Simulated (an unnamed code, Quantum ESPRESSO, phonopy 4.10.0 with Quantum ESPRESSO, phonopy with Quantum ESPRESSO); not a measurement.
# GaAs (F-43m): converging finite-displacement phonons

Which setting is enough for the force constants of GaAs (F-43m)?

Main program and level: Quantum ESPRESSO 7.5; DFT LDA, scalar-relativistic, plane waves, JTH PAW pseudopotentials (first level).

**1. The starting structure**

It takes space group F-43m (No. 216, cubic). Conventional cell: a = 5.654 Å, b = 5.654 Å, c = 5.654 Å, α = 90.00°, β = 90.00°, γ = 90.00°. Ga has 4 As at 2.45 Å nearest. Nearest to As lie 4 Ga at 2.45 Å. Farther neighbours are not listed.

As a file:

```cif
data_structure
_symmetry_space_group_name_H-M 'F-43m'
_symmetry_Int_Tables_number 216
_cell_length_a 5.6537
_cell_length_b 5.6537
_cell_length_c 5.6537
_cell_angle_alpha 90.000
_cell_angle_beta 90.000
_cell_angle_gamma 90.000
_cell_volume 180.72
loop_
_atom_site_label
_atom_site_type_symbol
_atom_site_symmetry_multiplicity
_atom_site_Wyckoff_symbol
_atom_site_fract_x
_atom_site_fract_y
_atom_site_fract_z
_atom_site_occupancy
Ga1 Ga 4 a 0.00000 0.00000 0.00000 1
As1 As 4 d 0.25000 0.25000 0.75000 1
```

**2. A probe with smearing**

A cheap run with smearing and empty bands tells whether the crystal has a gap, which sets the smearing width and the k meshes later on.

This step: DFT LDA, scalar-relativistic, plane waves, PAW (unnamed code).

input.yaml

```yaml
crystal:
  lattice:
    - [-2.82685, 0.0, 2.82685]
    - [0.0, 2.82685, 2.82685]
    - [-2.82685, 2.82685, 0.0]
  atoms:
    - { symbol: Ga, position: [0.0, 0.0, 0.0] }
    - { symbol: As, position: [0.25, 0.25, 0.25] }
kpoints:
  mp_grid: { grid: [6, 6, 6] }
hamiltonian:
  xc: lda
scf:
  occupations: { method: gaussian, width: 0.1 }
output:
  forces: true
  stress: true
  eigenvalues: true
```

Command:

```
dft run input.yaml --threads 4 --pin off --max-ram 9216MiB --backend cpu --events-out ev --progress --plain --runs-dir out
```

Numbers of over 12 decimals in the logs are rounded to 6 here.

Output:

```text
Engine: dft, aarch64-unknown-linux-gnu
Pseudopotentials: kind: paw
Pseudopotential: Ga, paw, valence charge 13, recommended cutoff 420 eV (normal), Ga.paw
Pseudopotential: As, paw, valence charge 15, recommended cutoff 420 eV (normal), As.paw
Functional definition: SPW92
  exchange = slater_x
  correlation = pw_c
Crystal: 2 atoms, lattice volume = 45.179 Å³
Basis set: ecut = 420 eV, 893 PW (Γ)
Bands: 18, of which v1, the nominal top of the filled ones, is band 14 counted from 1 (13 counted from 0)
Symmetry: 24 space group operations
Space group: F-43m (ITA 216), of the structure as read, at distance tolerance 3.6e-5 Å
k-points: 16 of 216 (time reversal used)
Non-local potential: Ga, projectors of the file, l = 0: 2, l = 1: 2, l = 2: 3, l = 3: 1
Non-local potential: As, projectors of the file, l = 0: 2, l = 1: 2, l = 2: 3, l = 3: 1
[...]
E_ewald      = -2698.727786
  E_core_change = 3.803710  (= ΣΔE_core)
  E_smearing   = -0.000125  (= −TS)
  E_closure    = -0.000000  (closes the sum)
  Σ components = -8481.262608   (vs F -8481.262608, Δ=0.00e0)
--- Forces (eV/Å), atoms counted from 1 ---
  atom   1  Ga    -0.00000000    -0.00000000     0.00000000
  atom   2  As     0.00000000     0.00000000     0.00000000
  max |Σ_I F_I| component: 6.94e-17 eV/Å
--- Stress (GPa, compression-positive) ---
       -1.918355      -0.000000       0.000000
       -0.000000      -1.918355       0.000000
        0.000000       0.000000      -1.918355
  P = ⅓ Tr σ = -1.9184 GPa (-19.184 kbar)
--- Band table (eV; the first three rows and the last of 16) ---
  k-point 0: bands = [... 10 lower, -4.9044, 7.8797, 7.8797, 7.8797, 8.1597, 11.5588, 11.5588, 11.5588]
  k-point 1: bands = [... 10 lower, -4.5851, 5.0947, 7.4968, 7.4968, 9.3597, 12.1060, 12.1060, 12.4479]
  k-point 2: bands = [... 10 lower, -3.7606, 2.4399, 6.9495, 6.9495, 8.9393, 12.5264, 12.5265, 14.9652]
  k-point 15: bands = [... 10 lower, -2.3681, 1.1352, 4.5136, 4.6546, 11.0504, 11.2398, 14.8856, 15.1926]
[key lines of the parts left out:]
SCF converged after 6 iterations
Free energy (F): -8481.262608 eV
Fermi energy:    8.036153 eV
```

Run time: 0.43 s. Hardware: 4 threads of Arm Neoverse V2, shared host; peak memory 0.3 GiB; 1.2 s of CPU time.

Numbers from this step:

| Quantity | Value |
| --- | --- |
| pressure | -1.918 GPa |
| volume per atom | 22.59 Å³ |
| gap on the k-mesh | 0.2800 eV |

A gap of 0.28 eV on this mesh is too small to trust, so smearing is kept; the start stands at -1.9 GPa.

**3. Relaxing the cell, Quantum ESPRESSO LDA**

A level has its own equilibrium cell, which is sought here. Plane waves with JTH PAW potentials: the basis doesn't move with the atoms and converges with the cutoff.

This step: DFT LDA, scalar-relativistic, plane waves, JTH PAW pseudopotentials (Quantum ESPRESSO 7.5).

relax.py

```python
import os
import numpy as np
from ase.io import read, write
from ase.calculators.espresso import Espresso, EspressoProfile
from ase.constraints import FixSymmetry
from ase.optimize import BFGS
from ase.filters import FrechetCellFilter

def calculator(label):
    return Espresso(profile=EspressoProfile(command='mpirun -n 4 pw.x -nk 4', pseudo_dir=os.path.abspath('pseudo')), directory=label,
                    pseudopotentials={'Ga': 'Ga.upf', 'As': 'As.upf'}, kpts=(10, 10, 10),
                    input_data=dict(ecutwfc=50.0, ecutrho=250.0, occupations='smearing', smearing='gaussian', degauss=0.002, conv_thr=1e-10,
                                    mixing_beta=0.7, electron_maxstep=200, tprnfor=True, tstress=True))

atoms = read('POSCAR')
atoms.set_constraint(FixSymmetry(atoms, symprec=1e-3))
atoms.calc = calculator('relax')
opt = BFGS(FrechetCellFilter(atoms), trajectory='relax.traj')
if not opt.run(fmax=0.002, steps=80):
    raise RuntimeError('relaxation not converged')
print('cell', atoms.cell.cellpar().round(4), 'volume per atom', round(atoms.get_volume() / len(atoms), 4))
```

POSCAR

```
Ga As
 1.0000000000000000
    -2.8268499999999999    0.0000000000000000    2.8268499999999999
     0.0000000000000000    2.8268499999999999    2.8268499999999999
    -2.8268499999999999    2.8268499999999999    0.0000000000000000
 Ga  As 
   1   1
Direct
 -0.0000000000000000  0.0000000000000000 -0.0000000000000000
  0.2500000000000000  0.2500000000000000  0.2499999999999999
```

Command:

```
python relax.py
```

Output:

```text
[clock times left out]
Step          Energy          fmax
BFGS:    0    -8479.134326        0.270709
BFGS:    1    -8479.137038        0.215323
BFGS:    2    -8479.141354        0.008891
BFGS:    3    -8479.141372        0.000363
cell [ 3.9613  3.9613  3.9613 60.     60.     60.    ] volume per atom 21.9777
```

Step by step:

| step | energy less that of the first step (eV) | volume (Å³) |
| --- | --- | --- |
| 1 | 0.0000 | 45.18 |
| 2 | -0.0027 | 44.92 |
| 3 | -0.0070 | 43.92 |
| 4 | -0.0070 | 43.96 |

| conventional cell, symmetrised | before | after | change |
| --- | --- | --- | --- |
| a (Å) | 5.654 | 5.602 | -0.9 % |
| b (Å) | 5.654 | 5.602 | -0.9 % |
| c (Å) | 5.654 | 5.602 | -0.9 % |
| volume (Å³/atom) | 22.59 | 21.98 | -2.7 % |

The relaxed structure:

```xyz
2
Lattice="-2.8011 0.0000 2.8011 0.0000 2.8011 2.8011 -2.8011 2.8011 0.0000" Properties=species:S:1:pos:R:3 pbc="T T T"
Ga    0.0000    0.0000    0.0000
As   -1.4005    1.4005    1.4005
```

Numbers from this step:

```yaml
volume_per_atom: 21.98 Å³
```

The free energy falls by 3.5 meV an atom, and the optimiser's largest gradient, the cell's included, ends at 3.6e-4 eV/Å.

**4. Forces on displaced atoms, shift 0.02 Å**

At the zone centre all cells move alike, so single atoms of the unit cell are moved, by 0.02 Å along the few directions that symmetry leaves unlike.

forces.py

```python
import os
import numpy as np
from ase.io import read, write
from ase.calculators.espresso import Espresso, EspressoProfile
from glob import glob

def calculator(label):
    return Espresso(profile=EspressoProfile(command='mpirun -n 4 pw.x -nk 4', pseudo_dir=os.path.abspath('pseudo')), directory=label,
                    pseudopotentials={'Ga': 'Ga.upf', 'As': 'As.upf'}, kpts=(10, 10, 10),
                    input_data=dict(ecutwfc=50.0, ecutrho=250.0, occupations='smearing', smearing='gaussian', degauss=0.002, conv_thr=1e-10,
                                    mixing_beta=0.7, electron_maxstep=200, tprnfor=True, tstress=False))

forces = []
for name in sorted(glob('POSCAR-*')):
    atoms = read(name, format='vasp')
    atoms.calc = calculator(name.replace('POSCAR', 'disp'))
    forces.append(atoms.get_forces())
    print(name, 'energy', round(atoms.get_potential_energy(), 6), 'eV  largest force', round(float(abs(forces[-1]).max()), 5), 'eV/A', flush=True)
np.save('forces.npy', np.array(forces))
```

POSCAR

```
Ga As
 1.0000000000000000
    -2.8010942999999995    0.0000000000000000    2.8010942999999999
     0.0000000000000000    2.8010942999999995    2.8010942999999999
    -2.8010942999999995    2.8010942999999995    0.0000000000000000
 Ga  As 
   1   1
Direct
  0.0000000000000000  0.0000000000000000 -0.0000000000000000
  0.2500000000000000  0.2500000000000000  0.2500000000000000
```

displace.py

```python
import phonopy
from phonopy.interface.calculator import read_crystal_structure, write_supercells_with_displacements

cell, info = read_crystal_structure('POSCAR', interface_mode='vasp')
ph = phonopy.Phonopy(cell, supercell_matrix=[1, 1, 1], primitive_matrix='P')
ph.generate_displacements(distance=0.02)
write_supercells_with_displacements('vasp', ph.supercell, ph.supercells_with_displacements)
ph.save('phonopy_disp.yaml')
print(len(ph.supercells_with_displacements), 'displaced supercells of', len(ph.supercell), 'atoms')
```

Command:

```
python displace.py
python forces.py
```

Output:

```text
POSCAR-001 energy -8479.139449 eV  largest force 0.13595 eV/A
POSCAR-002 energy -8479.139449 eV  largest force 0.13597 eV/A
```

The largest force component is 0.14 eV/Å.

**5. Force constants by phonopy, shift 0.02 Å**

Forces over shifts give the constants, symmetry fills in the rest, and the drift of the forces is removed so that the acoustic modes vanish at Γ.

phonons.py

```python
import numpy as np
import phonopy

ph = phonopy.load('phonopy_disp.yaml', produce_fc=False, is_nac=False)
f = np.load('forces.npy')
ph.forces = f - f.mean(axis=1, keepdims=True)
ph.produce_force_constants()
ph.symmetrize_force_constants()
ph.run_qpoints([[0, 0, 0]])
print('THz', np.round(ph.qpoints.frequencies[0], 3))
ph.set_irreps([0, 0, 0], degeneracy_tolerance=0.05)
ph.show_irreps()
```

Command:

```
python phonons.py
```

Output:

```text
THz [-0.     0.     0.     8.066  8.066  8.066]

-------------------------------
  Irreducible representations
-------------------------------
q-point: [0. 0. 0.]
Point group: -43m
Point group at q-point: -43m

Original rotation matrices:

     1         2         3         4         5         6
 --------  --------  --------  --------  --------  --------
  1  0  0  -1 -1 -1   0  1  0   0  0  1   0  0  1   1  0  0
  0  1  0   0  0  1   1  0  0  -1 -1 -1  -1 -1 -1   0  1  0
  0  0  1   1  0  0  -1 -1 -1   0  1  0   1  0  0  -1 -1 -1

     7         8         9        10        11        12
 --------  --------  --------  --------  --------  --------
 -1 -1 -1   0  1  0   0  0  1   1  0  0  -1 -1 -1   0  1  0
  0  0  1   1  0  0   0  1  0   0  0  1   1  0  0  -1 -1 -1
  0  1  0   0  0  1  -1 -1 -1   0  1  0   0  0  1   1  0  0

    13        14        15        16        17        18
 --------  --------  --------  --------  --------  --------
  1  0  0  -1 -1 -1   0  1  0   0  0  1  -1 -1 -1   0  1  0
 -1 -1 -1   0  1  0   0  0  1   1  0  0   0  1  0   0  0  1
  0  1  0   0  0  1   1  0  0  -1 -1 -1   1  0  0  -1 -1 -1

    19        20        21        22        23        24
 --------  --------  --------  --------  --------  --------
  0  0  1   1  0  0   0  1  0   0  0  1   1  0  0  -1 -1 -1
  1  0  0  -1 -1 -1  -1 -1 -1   0  1  0   0  0  1   1  0  0
  0  1  0   0  0  1   0  0  1   1  0  0  -1 -1 -1   0  1  0

Transformation matrix:

-0.500  0.000 -0.500
 0.000  0.500  0.500
 0.500  0.500  0.000

Rotation matrices after transformation matrix:

     E        S4        C2        S4        C2        sgd
 --------  --------  --------  --------  --------  --------
  1  0  0   0  1  0  -1  0  0   0 -1  0   1  0  0   0  1  0
  0  1  0  -1  0  0   0 -1  0   1  0  0   0 -1  0   1  0  0
  0  0  1   0  0 -1   0  0  1   0  0 -1   0  0 -1   0  0  1

    C2        sgd       C3        sgd       C3        S4
 --------  --------  --------  --------  --------  --------
 -1  0  0   0 -1  0   0  0  1   0  0 -1   0  0  1   0  0 -1
  0  1  0  -1  0  0   1  0  0   0  1  0  -1  0  0   0 -1  0
  0  0 -1   0  0  1   0  1  0  -1  0  0   0 -1  0   1  0  0

    C3        sgd       C3        S4        C3        S4
 --------  --------  --------  --------  --------  --------
  0  0 -1   0  0  1   0  0 -1   0  0  1   0  1  0  -1  0  0
  1  0  0   0  1  0  -1  0  0   0 -1  0   0  0  1   0  0 -1
  0 -1  0   1  0  0   0  1  0  -1  0  0   1  0  0   0  1  0

    C3        sgd       C3        sgd       C3        S4
 --------  --------  --------  --------  --------  --------
  0 -1  0   1  0  0   0 -1  0   1  0  0   0  1  0  -1  0  0
  0  0  1   0  0 -1   0  0 -1   0  0  1   0  0 -1   0  0  1
 -1  0  0   0 -1  0   1  0  0   0  1  0  -1  0  0   0 -1  0

Character table:

  1 (  -0.000): T2
    ( 3,   0.0) ( 1, 180.0) ( 1, 180.0) ( 1, 180.0) ( 1, 180.0) ( 1,   0.0)
    ( 1, 180.0) ( 1,   0.0) ( 0,   0.0) ( 1,   0.0) ( 0,   0.0) ( 1, 180.0)
    ( 0,   0.0) ( 1,   0.0) ( 0,   0.0) ( 1, 180.0) ( 0,   0.0) ( 1, 180.0)
    ( 0,   0.0) ( 1,   0.0) ( 0,   0.0) ( 1,   0.0) ( 0,   0.0) ( 1, 180.0)

  4 (   8.066): T2
    ( 3,   0.0) ( 1, 180.0) ( 1, 180.0) ( 1, 180.0) ( 1, 180.0) ( 1,   0.0)
    ( 1, 180.0) ( 1,   0.0) ( 0,   0.0) ( 1,   0.0) ( 0,   0.0) ( 1, 180.0)
    ( 0,   0.0) ( 1,   0.0) ( 0,   0.0) ( 1, 180.0) ( 0,   0.0) ( 1, 180.0)
    ( 0,   0.0) ( 1,   0.0) ( 0,   0.0) ( 1,   0.0) ( 0,   0.0) ( 1, 180.0)
```

Worked out from the results:

| Quantity | Value |
| --- | --- |
| highest optical zone-centre mode (no LO-TO term) | 269.1 cm⁻¹ |
| lowest optical zone-centre mode | 269.1 cm⁻¹ |

No LO-TO term; unit eigenvectors of the mass-weighted matrix. The modes at Γ (shares of kinetic energy by element, %):

| mode | frequency (cm⁻¹) | symmetry | Ga % | As % |
| --- | --- | --- | --- | --- |
| 1 | 0.0 | T2 | 48 | 52 |
| 2 | 0.0 | T2 | 48 | 52 |
| 3 | 0.0 | T2 | 48 | 52 |
| 4 | 269.1 | T2 | 52 | 48 |
| 5 | 269.1 | T2 | 52 | 48 |
| 6 | 269.1 | T2 | 52 | 48 |

Displacements in mode 4 (269.1 cm⁻¹), the largest set to 1:
```
Ga1  0.00  0.00  1.00
As2  0.00  0.00 -0.93
```

The lowest optical mode at Γ lies at 269 cm⁻¹.

**6. Displaced cells, shift 0.001 Å**

A small shift can drown in the noise of the forces and a large one picks up anharmonic terms, so the shift is scanned.

forces.py is that of step 4.

POSCAR is that of step 4.

Edit displace.py of step 4 so:

```diff
@@ -5,3 +5,3 @@
 ph = phonopy.Phonopy(cell, supercell_matrix=[1, 1, 1], primitive_matrix='P')
-ph.generate_displacements(distance=0.02)
+ph.generate_displacements(distance=0.001)
 write_supercells_with_displacements('vasp', ph.supercell, ph.supercells_with_displacements)
```

Command:

```
python displace.py
python forces.py
```

Output:

```text
POSCAR-001 energy -8479.141367 eV  largest force 0.00679 eV/A
POSCAR-002 energy -8479.141367 eV  largest force 0.00681 eV/A
```

The largest force component is 0.0068 eV/Å.

**7. Force constants by phonopy, shift 0.001 Å**

phonons.py is that of step 5.

Command:

```
python phonons.py
```

Output:

```text
THz [-0.     0.     0.     8.065  8.065  8.065]

-------------------------------
  Irreducible representations
-------------------------------
q-point: [0. 0. 0.]
Point group: -43m
Point group at q-point: -43m

Original rotation matrices:

     1         2         3         4         5         6
 --------  --------  --------  --------  --------  --------
  1  0  0  -1 -1 -1   0  1  0   0  0  1   0  0  1   1  0  0
  0  1  0   0  0  1   1  0  0  -1 -1 -1  -1 -1 -1   0  1  0
  0  0  1   1  0  0  -1 -1 -1   0  1  0   1  0  0  -1 -1 -1

     7         8         9        10        11        12
 --------  --------  --------  --------  --------  --------
[...]
13        14        15        16        17        18
 --------  --------  --------  --------  --------  --------
[...]
19        20        21        22        23        24
[...]
Transformation matrix:

-0.500  0.000 -0.500
 0.000  0.500  0.500
 0.500  0.500  0.000

Rotation matrices after transformation matrix:

     E        S4        C2        S4        C2        sgd
[...]
C2        sgd       C3        sgd       C3        S4
[...]
C3        sgd       C3        S4        C3        S4
 --------  --------  --------  --------  --------  --------
[...]
C3        sgd       C3        sgd       C3        S4
 --------  --------  --------  --------  --------  --------
[...]
0  0  1   0  0 -1   0  0 -1   0  0  1   0  0 -1   0  0  1
 -1  0  0   0 -1  0   1  0  0   0  1  0  -1  0  0   0 -1  0

Character table:

  1 (  -0.000): T2
    ( 3,   0.0) ( 1, 180.0) ( 1, 180.0) ( 1, 180.0) ( 1, 180.0) ( 1,   0.0)
    ( 1, 180.0) ( 1,   0.0) ( 0,   0.0) ( 1,   0.0) ( 0,   0.0) ( 1, 180.0)
    ( 0,   0.0) ( 1,   0.0) ( 0,   0.0) ( 1, 180.0) ( 0,   0.0) ( 1, 180.0)
[...]
4 (   8.065): T2
[...]
( 0,   0.0) ( 1,   0.0) ( 0,   0.0) ( 1, 180.0) ( 0,   0.0) ( 1, 180.0)
    ( 0,   0.0) ( 1,   0.0) ( 0,   0.0) ( 1,   0.0) ( 0,   0.0) ( 1, 180.0)
```

The highest optical mode goes from 269.1 cm⁻¹ in the first run to 269.0 cm⁻¹ in the same cell.

**8. Side by side: Quantum ESPRESSO LDA JTH PAW 50 (own cell), shift 0.02 A and Quantum ESPRESSO LDA JTH PAW 50, shift 0.001 A**

Modes are matched by rank at each shared wavevector, so modes of unlike symmetry can be paired where their order differs.

Worked out from the results:

```yaml
root_mean_square_difference: 0.02 cm⁻¹
largest_difference: 0.02 cm⁻¹
```

Mode numbers are those of the first run; the acoustic modes at Γ are left out. Frequencies side by side, by row:

| q (reciprocal lattice) | mode | Quantum ESPRESSO LDA JTH PAW 50 (own cell), shift 0.02 A (cm⁻¹) | Quantum ESPRESSO LDA JTH PAW 50, shift 0.001 A (cm⁻¹) |
| --- | --- | --- | --- |
| 0 0 0 | 4 | 269.1 | 269 |
| 0 0 0 | 5 | 269.1 | 269 |
| 0 0 0 | 6 | 269.1 | 269 |

The largest difference on the solved modes is 0.02 cm⁻¹, 0.0074 % of the first level's highest frequency.

**9. Forces on displaced atoms, shift 0.005 Å**

forces.py is that of step 6.

POSCAR is that of step 6.

Edit displace.py of step 6 so:

```diff
@@ -5,3 +5,3 @@
 ph = phonopy.Phonopy(cell, supercell_matrix=[1, 1, 1], primitive_matrix='P')
-ph.generate_displacements(distance=0.001)
+ph.generate_displacements(distance=0.005)
 write_supercells_with_displacements('vasp', ph.supercell, ph.supercells_with_displacements)
```

Command:

```
python displace.py
python forces.py
```

Output:

```text
POSCAR-001 energy -8479.141252 eV  largest force 0.03398 eV/A
POSCAR-002 energy -8479.141252 eV  largest force 0.03399 eV/A
```

The largest force component is 0.034 eV/Å.

**10. From forces to phonons, shift 0.005 Å**

phonons.py is that of step 7.

Command:

```
python phonons.py
```

Output:

```text
THz [-0.     0.     0.     8.065  8.065  8.065]

-------------------------------
  Irreducible representations
-------------------------------
q-point: [0. 0. 0.]
Point group: -43m
Point group at q-point: -43m

Original rotation matrices:

     1         2         3         4         5         6
 --------  --------  --------  --------  --------  --------
  1  0  0  -1 -1 -1   0  1  0   0  0  1   0  0  1   1  0  0
  0  1  0   0  0  1   1  0  0  -1 -1 -1  -1 -1 -1   0  1  0
  0  0  1   1  0  0  -1 -1 -1   0  1  0   1  0  0  -1 -1 -1

     7         8         9        10        11        12
 --------  --------  --------  --------  --------  --------
[...]
13        14        15        16        17        18
 --------  --------  --------  --------  --------  --------
[...]
19        20        21        22        23        24
[...]
Transformation matrix:

-0.500  0.000 -0.500
 0.000  0.500  0.500
 0.500  0.500  0.000

Rotation matrices after transformation matrix:

     E        S4        C2        S4        C2        sgd
[...]
C2        sgd       C3        sgd       C3        S4
[...]
C3        sgd       C3        S4        C3        S4
 --------  --------  --------  --------  --------  --------
[...]
C3        sgd       C3        sgd       C3        S4
 --------  --------  --------  --------  --------  --------
[...]
0  0  1   0  0 -1   0  0 -1   0  0  1   0  0 -1   0  0  1
 -1  0  0   0 -1  0   1  0  0   0  1  0  -1  0  0   0 -1  0

Character table:

  1 (  -0.000): T2
    ( 3,   0.0) ( 1, 180.0) ( 1, 180.0) ( 1, 180.0) ( 1, 180.0) ( 1,   0.0)
    ( 1, 180.0) ( 1,   0.0) ( 0,   0.0) ( 1,   0.0) ( 0,   0.0) ( 1, 180.0)
    ( 0,   0.0) ( 1,   0.0) ( 0,   0.0) ( 1, 180.0) ( 0,   0.0) ( 1, 180.0)
[...]
4 (   8.065): T2
[...]
( 0,   0.0) ( 1,   0.0) ( 0,   0.0) ( 1, 180.0) ( 0,   0.0) ( 1, 180.0)
    ( 0,   0.0) ( 1,   0.0) ( 0,   0.0) ( 1,   0.0) ( 0,   0.0) ( 1, 180.0)
```

The highest optical mode goes from 269.1 cm⁻¹ in the first run to 269.0 cm⁻¹ in the same cell.

**11. Side by side: Quantum ESPRESSO LDA JTH PAW 50 (own cell), shift 0.02 A and Quantum ESPRESSO LDA JTH PAW 50, shift 0.005 A**

Modes are paired by rank here, not by symmetry.

Mode numbers are those of the first run; the acoustic modes at Γ are left out. Frequencies side by side, by row:

| q (reciprocal lattice) | mode | Quantum ESPRESSO LDA JTH PAW 50 (own cell), shift 0.02 A (cm⁻¹) | Quantum ESPRESSO LDA JTH PAW 50, shift 0.005 A (cm⁻¹) |
| --- | --- | --- | --- |
| 0 0 0 | 4 | 269.1 | 269 |
| 0 0 0 | 5 | 269.1 | 269 |
| 0 0 0 | 6 | 269.1 | 269 |

The largest difference on the solved modes is 0.02 cm⁻¹, 0.0074 % of the first level's highest frequency.

[end of part 1 of 2]

[Host names and launcher messages were left out of these logs when they were recorded.]

[Logs are printed without paths, hosts, clocks, repeated set-up lines and the standing remarks that a program may print on its own settings, such as how far it seeks lower states.]

[Hosts, paths, dates, database ids (printed as entryN), source tags and the programs' standing remarks are cut or masked in the printed files.]
